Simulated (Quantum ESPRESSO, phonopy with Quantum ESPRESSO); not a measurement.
# TePb (Fm-3m): phonons against volume

Wanted: mode Grüneisen parameters of TePb and a free-energy fit over volumes.

Program: Quantum ESPRESSO 7.5. Level of theory: DFT LDA, scalar-relativistic, plane waves, GBRV ultrasoft pseudopotentials. Results are calculated unless marked as measured.

This is a report of a sequence of runs, with most program output left out.

### Step 1. The starting structure

Symmetry: Fm-3m, No. 225, cubic system. Conventional cell: a = 6.462 Å, b = 6.462 Å, c = 6.462 Å, α = 90.00°, β = 90.00°, γ = 90.00°. Nearest to Te lie 6 Pb at 3.23 Å. Nearest to Pb lie 6 Te at 3.23 Å. Farther neighbours and most contacts between anions are not listed.

### Step 2. Probe on a coarse mesh

Before spending time, one coarse run tells the gap and the pressure of the starting cell.

The input, probe.in:

```
&control
   calculation = 'scf'
   prefix = 'x'
   outdir = './tmp'
   pseudo_dir = './pseudo'
   tprnfor = .true.
   tstress = .true.
   verbosity = 'high'
/
&system
   ibrav = 0
   nat = 2
   ntyp = 2
   ecutwfc = 40.0
   ecutrho = 240.0
   occupations = 'smearing'
   smearing = 'gaussian'
   degauss = 0.01
/
&electrons
   conv_thr = 1.0d-07
   mixing_beta = 0.7
   electron_maxstep = 100
/
ATOMIC_SPECIES
 Te    127.6000  Te.upf
 Pb    207.2000  Pb.upf
CELL_PARAMETERS angstrom
     0.000000000    3.231000000    3.231000000
     3.231000000    0.000000000    3.231000000
     3.231000000    3.231000000    0.000000000
ATOMIC_POSITIONS crystal
 Te     0.500000000   0.500000000   0.500000000
 Pb     0.000000000   0.000000000   0.000000000
K_POINTS automatic
 6 6 6 0 0 0
```

Started as:

```sh
$ OMP_NUM_THREADS=1 mpirun -n 4 pw.x -nk 4 -in probe.in > probe.out
```

It took 3.4 s on 4 MPI ranks of Arm Neoverse V1, shared host.

Numbers from this step:

| Item | Value |
| --- | --- |
| volume per atom | 33.73 Å³ |
| pressure | -1.835 GPa |
| gap on the k-mesh | 0.6234 eV |

The start is under -1.8 GPa at this level and looks like an insulator or semiconductor on this mesh.

### Step 3. Finding the static equilibrium

The vibrations must be taken about the equilibrium of this functional, not about the starting cell, so the structure is relaxed.

The input, relax.in:

```
&control
   calculation = 'vc-relax'
   prefix = 'x'
   outdir = './tmp'
   pseudo_dir = './pseudo'
   tprnfor = .true.
   tstress = .true.
   forc_conv_thr = 2.0d-05
   etot_conv_thr = 1.0d-07
   nstep = 40
/
&system
   ibrav = 0
   nat = 2
   ntyp = 2
   ecutwfc = 40.0
   ecutrho = 240.0
   occupations = 'fixed'
   nbnd = 12
/
&electrons
   conv_thr = 1.0d-11
   mixing_beta = 0.7
   electron_maxstep = 100
/
&ions
/
&cell
   press_conv_thr = 0.1
/
ATOMIC_SPECIES
 Te    127.6000  Te.upf
 Pb    207.2000  Pb.upf
CELL_PARAMETERS angstrom
     0.000000000    3.231000000    3.231000000
     3.231000000    0.000000000    3.231000000
     3.231000000    3.231000000    0.000000000
ATOMIC_POSITIONS crystal
 Te     0.500000000   0.500000000   0.500000000
 Pb     0.000000000   0.000000000   0.000000000
K_POINTS automatic
 8 8 8 0 0 0
```

Started as:

```sh
$ OMP_NUM_THREADS=1 mpirun -n 4 pw.x -nk 4 -in relax.in > relax.out
```

Wall time 40 s (4 MPI ranks).

Step by step:

```csv
step,energy less that of the first step (eV),largest force (eV/Å),volume (Å³)
1,0.0000,0.0000,67.46
2,-0.0065,0.0000,66.83
3,-0.0131,0.0000,65.89
4,-0.0162,0.0000,64.66
5,-0.0162,0.0000,64.73
6,-0.0162,0.0000,64.73
7,-0.0159,0.0000,64.73
```

```csv
"conventional cell, symmetrised",before,after,change
a (Å),6.462,6.374,-1.4 %
b (Å),6.462,6.374,-1.4 %
c (Å),6.462,6.374,-1.4 %
volume (Å³/atom),33.73,32.36,-4.0 %
```

The relaxed structure:

```cif
data_structure
_symmetry_space_group_name_H-M 'P 1'
_symmetry_Int_Tables_number 1
_cell_length_a 4.5068
_cell_length_b 4.5068
_cell_length_c 4.5068
_cell_angle_alpha 60.000
_cell_angle_beta 60.000
_cell_angle_gamma 60.000
_cell_volume 64.73
loop_
_atom_site_label
_atom_site_type_symbol
_atom_site_fract_x
_atom_site_fract_y
_atom_site_fract_z
_atom_site_occupancy
Te1 Te 0.50000 0.50000 0.50000 1
Pb2 Pb 0.00000 0.00000 0.00000 1
```

Numbers from this step:

* volume per atom: 32.36 Å³
* pressure: 0.01 GPa
* gap on the k-mesh: 0.5301 eV

After the last step pw.x solved the final cell once more on a basis chosen for it, which moves the energy without moving the atoms.

### Step 4. Self-consistent run

A tight ground state at this cell gives the energy and pressure of this member.

The input, scf.in:

```
&control
   calculation = 'scf'
   prefix = 'x'
   outdir = './tmp'
   pseudo_dir = './pseudo'
   tprnfor = .true.
   tstress = .true.
/
&system
   ibrav = 0
   nat = 2
   ntyp = 2
   ecutwfc = 40.0
   ecutrho = 240.0
   occupations = 'fixed'
   nbnd = 12
/
&electrons
   conv_thr = 1.0d-12
   mixing_beta = 0.7
   electron_maxstep = 100
/
ATOMIC_SPECIES
 Te    127.6000  Te.upf
 Pb    207.2000  Pb.upf
CELL_PARAMETERS angstrom
     0.000000000    3.186782073    3.186782073
     3.186782073    0.000000000    3.186782073
     3.186782073    3.186782073    0.000000000
ATOMIC_POSITIONS crystal
 Te     0.500000000   0.500000000   0.500000000
 Pb     0.000000000   0.000000000   0.000000000
K_POINTS automatic
 8 8 8 0 0 0
```

Started as:

```sh
$ OMP_NUM_THREADS=1 mpirun -n 4 pw.x -nk 4 -in scf.in > scf.out
```

The job ended after 10 s (4 MPI ranks).

This step gave:

```
pressure : 0.01100 GPa
```

On a basis chosen for the relaxed cell the pressure is 0.011 GPa, small enough for phonons.

### Step 5. Born charges and dielectric tensor

In a polar crystal the Born charges and ε∞ give the long-range dipole term that a finite supercell misses.

The input, ph.in:

```
phonons
&inputph
   prefix = 'x'
   outdir = './tmp'
   fildyn = 'x.dyn'
   tr2_ph = 1.0d-18
   epsil = .true.
/
0.000000000 0.000000000 0.000000000
```

scf.in is that of step 4.

Started as:

```sh
$ OMP_NUM_THREADS=1 mpirun -n 4 ph.x -nk 4 -in ph.in > ph.out
```

The job ended after 2.1 min (4 MPI ranks; 8.3 min of CPU time).

This step gave:

| Property | Result |
| --- | --- |
| Γ frequencies | -4.72, -4.72, -4.72, 42.58, 42.58, 42.58 cm⁻¹ (negative: imaginary) |
| Γ symmetry | T_1u G_15 G_4- I, T_1u G_15 G_4- I, T_1u G_15 G_4- I, T_1u G_15 G_4- I, T_1u G_15 G_4- I, T_1u G_15 G_4- I |

ε∞:

```
36.64  0.00  0.00
 0.00 36.64  0.00
 0.00  0.00 36.64
```

Born charge (rows field, columns displacement), before the sum rule (e), principal values of the symmetric part by kind of site:

```csv
atom,atoms with these values,low,middle,high,mean
Te1,1,-6.00,-6.00,-6.00,-6.00
Pb2,1,5.93,5.93,5.93,5.93
```

In full for Pb2:

```
5.93 0.00 0.00
0.00 5.93 0.00
0.00 0.00 5.93
```

The Born charges sum to zero within 0.069 e; the rest is removed before use. Acoustic frequencies in this log differ from zero by the error of the sum rule, which ph.x does not impose.

### Step 6. A displaced supercell, k-mesh 4×4×4

One atom (for the harmonic constants) or a pair of atoms (for the cubic ones) is moved by a few hundredths of an ångström; the forces on all atoms give a column of force constants. The threshold is tight because the forces are small.

System of this step: TePb. Symmetry: Imm2, No. 44, orthorhombic system. Conventional cell: a = 9.014 Å, b = 12.747 Å, c = 9.014 Å, α = 90.00°, β = 90.00°, γ = 90.00°. Nearest to Te lie 6 Pb at 3.19 Å. Nearest to Te lie 6 Pb at 3.17 to 3.19 Å. Nearest to Te lie 6 Pb at 3.19 to 3.20 Å. Pb has 6 Te at 3.17 to 3.20 Å nearest. Nearest to Pb lie 6 Te at 3.19 Å. Farther neighbours and most contacts between anions are not listed.

The input, disp-00002.in:

```
&control
   calculation = 'scf'
   prefix = 'x'
   outdir = './tmp'
   pseudo_dir = './pseudo'
   tprnfor = .true.
   disk_io = 'none'
/
&system
   ibrav = 0
   nat = 16
   ntyp = 2
   ecutwfc = 40.0
   ecutrho = 240.0
   occupations = 'fixed'
   nbnd = 82
/
&electrons
   conv_thr = 1.0d-11
   mixing_beta = 0.7
   electron_maxstep = 100
/
ATOMIC_SPECIES
 Te    127.6000  Te.upf
 Pb    207.2000  Pb.upf
CELL_PARAMETERS angstrom
     0.000000000    6.373564146    6.373564146
     6.373564146    0.000000000    6.373564146
     6.373564146    6.373564146    0.000000000
ATOMIC_POSITIONS crystal
 Te     0.250000000   0.250000000   0.250000000
 Te     0.750000000   0.250000000   0.250000000
 Te     0.250000000   0.750000000   0.250000000
 Te     0.750000000   0.750000000   0.250000000
 Te     0.250000000   0.250000000   0.750000000
 Te     0.750000000   0.250000000   0.750000000
 Te     0.250000000   0.750000000   0.750000000
 Te     0.750000000   0.750000000   0.750000000
 Pb     0.002218874   0.000000000   0.000000000
 Pb     0.500000000   0.000000000   0.000000000
 Pb     0.000000000   0.500000000   0.000000000
 Pb     0.500000000   0.500000000   0.000000000
 Pb     0.000000000   0.000000000   0.500000000
 Pb     0.500000000   0.000000000   0.500000000
 Pb     0.000000000   0.500000000   0.500000000
 Pb     0.500000000   0.500000000   0.500000000
K_POINTS automatic
 4 4 4 0 0 0
```

Started as:

```sh
$ OMP_NUM_THREADS=1 mpirun -n 2 pw.x -nk 2 -in disp-00002.in > disp-00002.out
```

The job ended after 14 min (2 MPI ranks; 27 min of CPU time).

This step gave:

* gap on the k-mesh: 0.5300 eV

At this level the gap is 0.53 eV on the k-mesh of the self-consistent run, which can miss the band edges.

### Step 7. A displaced supercell, k-mesh 4×4×4 (run 2)

disp-00001.in, as its differences from disp-00002.in of step 6:

```diff
@@ -30,3 +30,3 @@
 ATOMIC_POSITIONS crystal
- Te     0.250000000   0.250000000   0.250000000
+ Te     0.252218874   0.250000000   0.250000000
  Te     0.750000000   0.250000000   0.250000000
@@ -38,3 +38,3 @@
  Te     0.750000000   0.750000000   0.750000000
- Pb     0.002218874   0.000000000   0.000000000
+ Pb     0.000000000   0.000000000   0.000000000
  Pb     0.500000000   0.000000000   0.000000000
```

Started as:

```sh
$ OMP_NUM_THREADS=1 mpirun -n 2 pw.x -nk 2 -in disp-00001.in > disp-00001.out
```

Wall time 16 min (2 MPI ranks); 31 min of CPU time.

### Step 8. Lattice dynamics at this volume, k-mesh 8×8×8, supercell k mesh 4×4×4

This step: DFT LDA, scalar-relativistic, plane waves, GBRV ultrasoft pseudopotentials (phonopy with Quantum ESPRESSO 4.10.0 / 7.5).

Wall time 16 min (4 threads); 59 min of CPU time.

Numbers from this step:

```
point group                                             : m-3m
highest frequency on the path or at a solved wavevector : 110.9 cm⁻¹
Debye temperature (second moment)                       : 140 K
lowest frequency on the path                            : 0 cm⁻¹
zero-point energy                                       : 0.02678 eV/cell
Γ frequencies                                           : 0, 0, 0, 42.89, 42.89, 42.89 cm⁻¹ (negative: imaginary)
```

Phonopy, LO-TO term from ph.x's tensors. The phonon branches at the labelled points (cm⁻¹):

```csv
point,branch 1,branch 2,branch 3,branch 4,branch 5,branch 6
Γ,0,0,0,43,43,106
halfway,41,41,62,76,76,95
X,25,25,33,77,77,85
halfway,30,37,37,80,81,87
U,40,46,57,87,88,93
jump to K,40,46,57,87,88,93
halfway,46,50,69,82,85,106
Γ,0,0,0,43,43,106
halfway,46,46,62,76,76,110
L,60,60,93,101,101,110
halfway,51,54,77,94,97,100
W,45,45,55,85,92,92
halfway,36,40,42,81,84,89
X,25,25,33,77,77,85
```

Harmonic. Thermo, by row:

```csv
T (K),F_vib (meV/atom),S (J/mol-atom/K),C_V (J/mol-atom/K)
0,13.39,0,0
50,11.14,12.36,17.51
100,0.78,26.57,22.67
150,-15.58,36.03,23.89
200,-36.14,42.98,24.34
250,-59.87,48.43,24.55
300,-86.17,52.92,24.67
350,-114.6,56.73,24.74
400,-144.9,60.04,24.79
450,-176.8,62.96,24.82
500,-210.1,65.57,24.84
550,-244.7,67.94,24.86
600,-280.5,70.11,24.87
650,-317.3,72.1,24.88
700,-355.2,73.94,24.89
750,-393.9,75.66,24.89
800,-433.6,77.27,24.9
850,-474,78.78,24.9
900,-515.2,80.2,24.91
950,-557.1,81.55,24.91
1000,-599.7,82.82,24.91
```

Phonopy on the run's constants, 15x15x15 mesh, Gaussian sigma 2.0 cm⁻¹. The modes by wavenumber; read off at these points; values in 1/cm⁻¹/cell:

```csv
wavenumber (cm⁻¹),Pb,Te
-5.0,8.9e-6,0
0.0,1.1e-4,6.9e-5
5.0,2.5e-6,2.5e-6
10.0,1.7e-5,6.7e-6
15.0,0.00108,5.2e-4
20.0,6.7e-4,3.2e-4
25.0,0.00382,0.00108
30.0,0.00960,0.00227
35.0,0.0232,0.00447
40.0,0.0511,0.00729
45.0,0.102,0.0114
47.4,0.118,0.0115
50.0,0.110,0.0103
55.0,0.0844,0.0101
60.0,0.0403,0.00853
65.0,0.0280,0.0122
70.0,0.0261,0.0140
75.0,0.0296,0.0188
80.0,0.0235,0.0474
85.0,0.0190,0.0801
90.0,0.0179,0.125
93.0,0.0151,0.140
95.0,0.0117,0.128
100.0,0.00474,0.0619
105.0,0.00840,0.0396
110.0,0.00419,0.0168
115.0,7.0e-5,2.9e-4
120.0,0,0
```

No LO-TO term. The modes at Γ (shares of kinetic energy by element, %):

```csv
mode,frequency (cm⁻¹),symmetry,Te %,Pb %
1,0.0,T1u,38,62
2,0.0,T1u,38,62
3,0.0,T1u,38,62
4,42.9,T1u,62,38
5,42.9,T1u,62,38
6,42.9,T1u,62,38
```

Displacements in mode 4 (42.9 cm⁻¹), the largest set to 1:
```
Te1  0.00  0.00  1.00
Pb2  0.00  0.00 -0.62
```

No mode is imaginary beyond numerical noise along the path.

The time given is that of the 2 pw.x runs on displaced cells behind this step, not all of which are shown.

### Step 9. Ground state at this cell, volume ratio 1.015

This step: DFT LDA, scalar-relativistic, plane waves, GBRV ultrasoft pseudopotentials (Quantum ESPRESSO 7.5).

System of this step: TePb. The structure is cubic, space group Fm-3m (No. 225). Conventional cell: a = 6.405 Å, b = 6.405 Å, c = 6.405 Å, α = 90.00°, β = 90.00°, γ = 90.00°. Nearest to Te lie 6 Pb at 3.20 Å. Pb has 6 Te at 3.20 Å nearest. Farther neighbours and most contacts between anions are not listed.

Changes to scf.in since step 5:

```diff
@@ -26,5 +26,5 @@
 CELL_PARAMETERS angstrom
-     0.000000000    3.186782073    3.186782073
-     3.186782073    0.000000000    3.186782073
-     3.186782073    3.186782073    0.000000000
+     0.000000000    3.202636971    3.202636971
+     3.202636971    0.000000000    3.202636971
+     3.202636971    3.202636971    0.000000000
 ATOMIC_POSITIONS crystal
```

Started as:

```sh
$ OMP_NUM_THREADS=1 mpirun -n 4 pw.x -nk 4 -in scf.in > scf.out
```

Wall time 11 s (4 MPI ranks); 42 s of CPU time.

At this level the gap is 0.57 eV on the k-mesh of the self-consistent run, which can miss the band edges.

### Step 10. Born charges and dielectric tensor

ph.in is that of step 5.

scf.in is that of step 9.

Started as:

```sh
$ OMP_NUM_THREADS=1 mpirun -n 4 ph.x -nk 4 -in ph.in > ph.out
```

It took 2.1 min on 4 MPI ranks.

ε∞:

```
35.03  0.00  0.00
 0.00 35.03  0.00
 0.00  0.00 35.03
```

The Born charges sum to zero within 0.059 e; the rest is removed before use. Acoustic frequencies in this log differ from zero by the error of the sum rule, which ph.x does not impose.

### Step 11. Forces on a displaced cell, k-mesh 4×4×4

System of this step: TePb. Symmetry: Imm2, No. 44, orthorhombic system. The conventional cell has a = 9.058 Å, b = 12.811 Å, c = 9.058 Å, α = 90.00°, β = 90.00°, γ = 90.00°. Nearest to Te lie 6 Pb at 3.19 to 3.22 Å. Nearest to Te lie 6 Pb at 3.20 Å. Nearest to Pb lie 6 Te at 3.20 Å. Farther neighbours and most contacts between anions are not listed.

Changes to disp-00001.in since step 7:

```diff
@@ -26,7 +26,7 @@
 CELL_PARAMETERS angstrom
-     0.000000000    6.373564146    6.373564146
-     6.373564146    0.000000000    6.373564146
-     6.373564146    6.373564146    0.000000000
+     0.000000000    6.405273942    6.405273942
+     6.405273942    0.000000000    6.405273942
+     6.405273942    6.405273942    0.000000000
 ATOMIC_POSITIONS crystal
- Te     0.252218874   0.250000000   0.250000000
+ Te     0.252207889   0.250000000   0.250000000
  Te     0.750000000   0.250000000   0.250000000
```

Started as:

```sh
$ OMP_NUM_THREADS=1 mpirun -n 2 pw.x -nk 2 -in disp-00001.in > disp-00001.out
```

The job ended after 17 min (2 MPI ranks; 33 min of CPU time).

### Step 12. Lattice dynamics at this volume, k-mesh 8×8×8, supercell k mesh 4×4×4 (run 2)

This step: DFT LDA, scalar-relativistic, plane waves, GBRV ultrasoft pseudopotentials (phonopy with Quantum ESPRESSO 4.10.0 / 7.5).

The job ended after 17 min (4 threads; 60 min of CPU time).

No mode is imaginary beyond numerical noise along the path. The highest zone-centre mode (no LO–TO term) moved by -16.6 % for a volume change of +1.5 %.

The time given is that of the 2 pw.x runs on displaced cells behind this step, not all of which are shown.

### Step 13. Ground state at this cell, volume ratio 0.985

This step: DFT LDA, scalar-relativistic, plane waves, GBRV ultrasoft pseudopotentials (Quantum ESPRESSO 7.5).

System of this step: TePb. It takes space group Fm-3m (No. 225, cubic). Conventional cell: a = 6.342 Å, b = 6.342 Å, c = 6.342 Å, α = 90.00°, β = 90.00°, γ = 90.00°. Nearest to Te lie 6 Pb at 3.17 Å. Nearest to Pb lie 6 Te at 3.17 Å. Farther neighbours and most contacts between anions are not listed.

Changes to scf.in since step 10:

```diff
@@ -26,5 +26,5 @@
 CELL_PARAMETERS angstrom
-     0.000000000    3.202636971    3.202636971
-     3.202636971    0.000000000    3.202636971
-     3.202636971    3.202636971    0.000000000
+     0.000000000    3.170767822    3.170767822
+     3.170767822    0.000000000    3.170767822
+     3.170767822    3.170767822    0.000000000
 ATOMIC_POSITIONS crystal
```

Started as:

```sh
$ OMP_NUM_THREADS=1 mpirun -n 4 pw.x -nk 4 -in scf.in > scf.out
```

Elapsed: 8.9 s, on 4 MPI ranks.

The run ends at a pressure of 0.78 GPa.

### Step 14. Zone-centre response

ph.in is that of step 10.

scf.in is that of step 13.

Started as:

```sh
$ OMP_NUM_THREADS=1 mpirun -n 4 ph.x -nk 4 -in ph.in > ph.out
```

It took 2.1 min on 4 MPI ranks.

The Born charges sum to zero within 0.082 e; the rest is removed before use. Acoustic frequencies in this log differ from zero by the error of the sum rule, which ph.x does not impose.

### Step 15. Forces on a displaced cell, k-mesh 4×4×4 (run 2)

System of this step: TePb. Symmetry: Imm2, No. 44, orthorhombic system. The conventional cell has a = 8.968 Å, b = 12.683 Å, c = 8.968 Å, α = 90.00°, β = 90.00°, γ = 90.00°. Nearest to Te lie 6 Pb at 3.16 to 3.18 Å. Nearest to Te lie 6 Pb at 3.17 Å. Te has 6 Pb at 3.17 Å nearest. Nearest to Pb lie 6 Te at 3.17 Å. Farther neighbours and most contacts between anions are not listed.

Changes to disp-00001.in since step 11:

```diff
@@ -26,7 +26,7 @@
 CELL_PARAMETERS angstrom
-     0.000000000    6.405273942    6.405273942
-     6.405273942    0.000000000    6.405273942
-     6.405273942    6.405273942    0.000000000
+     0.000000000    6.341535645    6.341535645
+     6.341535645    0.000000000    6.341535645
+     6.341535645    6.341535645    0.000000000
 ATOMIC_POSITIONS crystal
- Te     0.252207889   0.250000000   0.250000000
+ Te     0.252230081   0.250000000   0.250000000
  Te     0.750000000   0.250000000   0.250000000
```

Started as:

```sh
$ OMP_NUM_THREADS=1 mpirun -n 2 pw.x -nk 2 -in disp-00001.in > disp-00001.out
```

Wall time 14 min (2 MPI ranks).

### Step 16. Lattice dynamics at this volume, k-mesh 8×8×8, supercell k mesh 4×4×4 (run 3)

This step: DFT LDA, scalar-relativistic, plane waves, GBRV ultrasoft pseudopotentials (phonopy with Quantum ESPRESSO 4.10.0 / 7.5).

The job ended after 14 min (4 threads).

No mode is imaginary beyond numerical noise along the path. The highest zone-centre mode (no LO–TO term) moved by +13.3 % for a volume change of -1.5 %.

The time given is that of the 2 pw.x runs on displaced cells behind this step, not all of which are shown.

### Step 17. Ground state at this cell, volume ratio 1.03

This step: DFT LDA, scalar-relativistic, plane waves, GBRV ultrasoft pseudopotentials (Quantum ESPRESSO 7.5).

System of this step: TePb. The structure is cubic, space group Fm-3m (No. 225). The conventional cell has a = 6.437 Å, b = 6.437 Å, c = 6.437 Å, α = 90.00°, β = 90.00°, γ = 90.00°. Te has 6 Pb at 3.22 Å nearest. Nearest to Pb lie 6 Te at 3.22 Å. Farther neighbours and most contacts between anions are not listed.

Changes to scf.in since step 14:

```diff
@@ -26,5 +26,5 @@
 CELL_PARAMETERS angstrom
-     0.000000000    3.170767822    3.170767822
-     3.170767822    0.000000000    3.170767822
-     3.170767822    3.170767822    0.000000000
+     0.000000000    3.218336423    3.218336423
+     3.218336423    0.000000000    3.218336423
+     3.218336423    3.218336423    0.000000000
 ATOMIC_POSITIONS crystal
```

Started as:

```sh
$ OMP_NUM_THREADS=1 mpirun -n 4 pw.x -nk 4 -in scf.in > scf.out
```

The job ended after 10 s (4 MPI ranks).

The run ends at a pressure of -1.35 GPa.

### Step 18. Zone-centre response

ph.in is that of step 14.

scf.in is that of step 17.

Started as:

```sh
$ OMP_NUM_THREADS=1 mpirun -n 4 ph.x -nk 4 -in ph.in > ph.out
```

Wall time 2.1 min (4 MPI ranks).

The Born charges sum to zero within 0.050 e; the rest is removed before use. Acoustic frequencies in this log differ from zero by the error of the sum rule, which ph.x does not impose.

### Step 19. A displaced supercell, k-mesh 4×4×4 (run 3)

System of this step: TePb. It takes space group Imm2 (No. 44, orthorhombic). Conventional cell: a = 9.103 Å, b = 12.873 Å, c = 9.103 Å, α = 90.00°, β = 90.00°, γ = 90.00°. Nearest to Te lie 6 Pb at 3.20 to 3.23 Å. Te has 6 Pb at 3.22 Å nearest. Nearest to Te lie 6 Pb at 3.22 Å. Nearest to Pb lie 6 Te at 3.22 Å. Farther neighbours and most contacts between anions are not listed.

Changes to disp-00001.in since step 15:

```diff
@@ -26,7 +26,7 @@
 CELL_PARAMETERS angstrom
-     0.000000000    6.341535645    6.341535645
-     6.341535645    0.000000000    6.341535645
-     6.341535645    6.341535645    0.000000000
+     0.000000000    6.436672846    6.436672846
+     6.436672846    0.000000000    6.436672846
+     6.436672846    6.436672846    0.000000000
 ATOMIC_POSITIONS crystal
- Te     0.252230081   0.250000000   0.250000000
+ Te     0.252197119   0.250000000   0.250000000
  Te     0.750000000   0.250000000   0.250000000
```

Started as:

```sh
$ OMP_NUM_THREADS=1 mpirun -n 2 pw.x -nk 2 -in disp-00001.in > disp-00001.out
```

Elapsed: 18 min, on 2 MPI ranks.

(Continued in part 2 of 2.)

[Logs are printed without paths, hosts, clocks, repeated set-up lines and the standing remarks that a program may print on its own settings, such as how far it seeks lower states.]

[Hosts, paths, dates, database ids (printed as entryN), source tags and the programs' standing remarks are cut or masked in the printed files.]

[A step with changed settings may run another functional than the one named; its input shows which.]

[Pressures of single members of a volume series are the stress at the run's cutoff; with an incomplete basis they can lie off −dE/dV of the same runs, and they are not shown converged.]
